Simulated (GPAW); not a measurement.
Two runs on WS2 (Tungstenite).

```xyz
3
Lattice="1.5790 0.9116 6.1633 -1.5790 0.9116 6.1633 0.0000 -1.8233 6.1633" Properties=species:S:1:pos:R:3 pbc="T T T"
W     0.0000    0.0000    0.0000
S     0.0000    0.0000    4.6170
S     0.0000    0.0000    7.7473
```

The cell and positions come from the Crystallography Open Database and are kept as given unless a step says otherwise. Spin-orbit coupling is left out unless a run names it.

The first (GPAW, G0W0 on LDA, PAW, 6×6×6 mesh, 113 bands, screening to 96 eV, Godby-Needs plasmon pole) moved the gap on the mesh from 0.94 eV to 1.36 eV.

Question: What gap does the second give (GPAW, G0W0 on LDA, PAW, 6×6×6 mesh, 113 bands, screening to 96 eV, full frequency, Hilbert transform)?

1.35 eV, that is −0.01 eV from the first. These two treatments agree here; that need not hold for other pole counts or grids.

These stock PAW sets were not made for GW; the filled d or f shell of W lies in the frozen core, which bears on start and correction.

The many-body steps are scalar-relativistic: spin-orbit coupling is not in them.

Measured cost of this study's runs, whether or not they are used above (GPAW, LDA, WS2, 3 atoms, cutoff 450 eV), all on 4 MPI ranks of Arm Neoverse V1, shared host:

| run | k-mesh | bands | screening cutoff | frequencies | wall time |
| --- | --- | --- | --- | --- | --- |
| SCF | 8×8×8 | – | – | – | 19 s |
| states at fixed density | 6×6×6 | 254 | – | – | 28 s |
| G0W0 | 6×6×6 | 113 | 96 eV | plasmon pole | 11 min |
| G0W0 | 6×6×6 | 113 | 96 eV | full frequency | 13 min |

Each time is that of one step. Some steps read the files of earlier runs, which need not all be listed here.

[Paths, hosts, dates, memory and timing lines, banners, echoed tables and standing remarks are left out of the program output.]

[Logs are printed without paths, hosts, clocks, repeated set-up lines and the standing remarks that a program may print on its own settings, such as how far it seeks lower states.]

[Runs of the session that timed out or met a known fault of the program may be left out.]

[Hosts, paths, dates, database ids (printed as entryN), source tags and the programs' standing remarks are cut or masked in the printed files.]
